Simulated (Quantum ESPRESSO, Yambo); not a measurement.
SiC (Moissanite), treated twice.

```
Si C
1.0
     3.07600    0.00000    0.00000
    -1.53800    2.66389    0.00000
     0.00000    0.00000    5.04800
Si C
2 2
Direct
  0.33333 0.66667 0.00000
  0.66667 0.33333 0.50000
  0.33333 0.66667 0.38500
  0.66667 0.33333 0.88500
```

The cell and positions come from the Crystallography Open Database and are kept as given unless a step says otherwise.

The first (Yambo, G0W0 on PBE, norm-conserving files, 3×3×4 mesh, 101 bands, screening to 129.3 eV, Godby-Needs plasmon pole) moved the gap on the mesh from 2.33 eV to 2.83 eV.

Question: What gap does the second give (Yambo, evGW0 on PBE, norm-conserving files, 3×3×4 mesh, 101 bands, screening to 129.3 eV, Godby-Needs plasmon pole, carried to self-consistency)?

2.92 eV, that is +0.08 eV from the first. Updating the levels in G widens the gap a little.

The 3×3×4 mesh is coarse for this cell, which bears on the long-range parts of exchange and screening.

Measured cost of this study's runs, whether or not they are used above (PBE, SiC, 4 atoms, cutoff 74 Ry), all on 4 MPI ranks of Arm Neoverse V1, shared host:

| program | run | k-mesh | bands | wall time |
| --- | --- | --- | --- | --- |
| Quantum ESPRESSO's pw.x | SCF | 6×6×4 | – | 4.5 s |
| Quantum ESPRESSO's pw.x | states at fixed density | 3×3×4 | 101 | 6.3 s |

Each time is that of one step. Some steps read the files of earlier runs, which need not all be listed here.

[Paths, hosts, dates, memory and timing lines, banners, echoed tables and standing remarks are left out of the program output.]

[Logs are printed without paths, hosts, clocks, repeated set-up lines and the standing remarks that a program may print on its own settings, such as how far it seeks lower states.]

[Runs of the session that timed out or met a known fault of the program may be left out.]

[Hosts, paths, dates, database ids (printed as entryN), source tags and the programs' standing remarks are cut or masked in the printed files.]

[This study's Quantum ESPRESSO runs used version 7.5.]
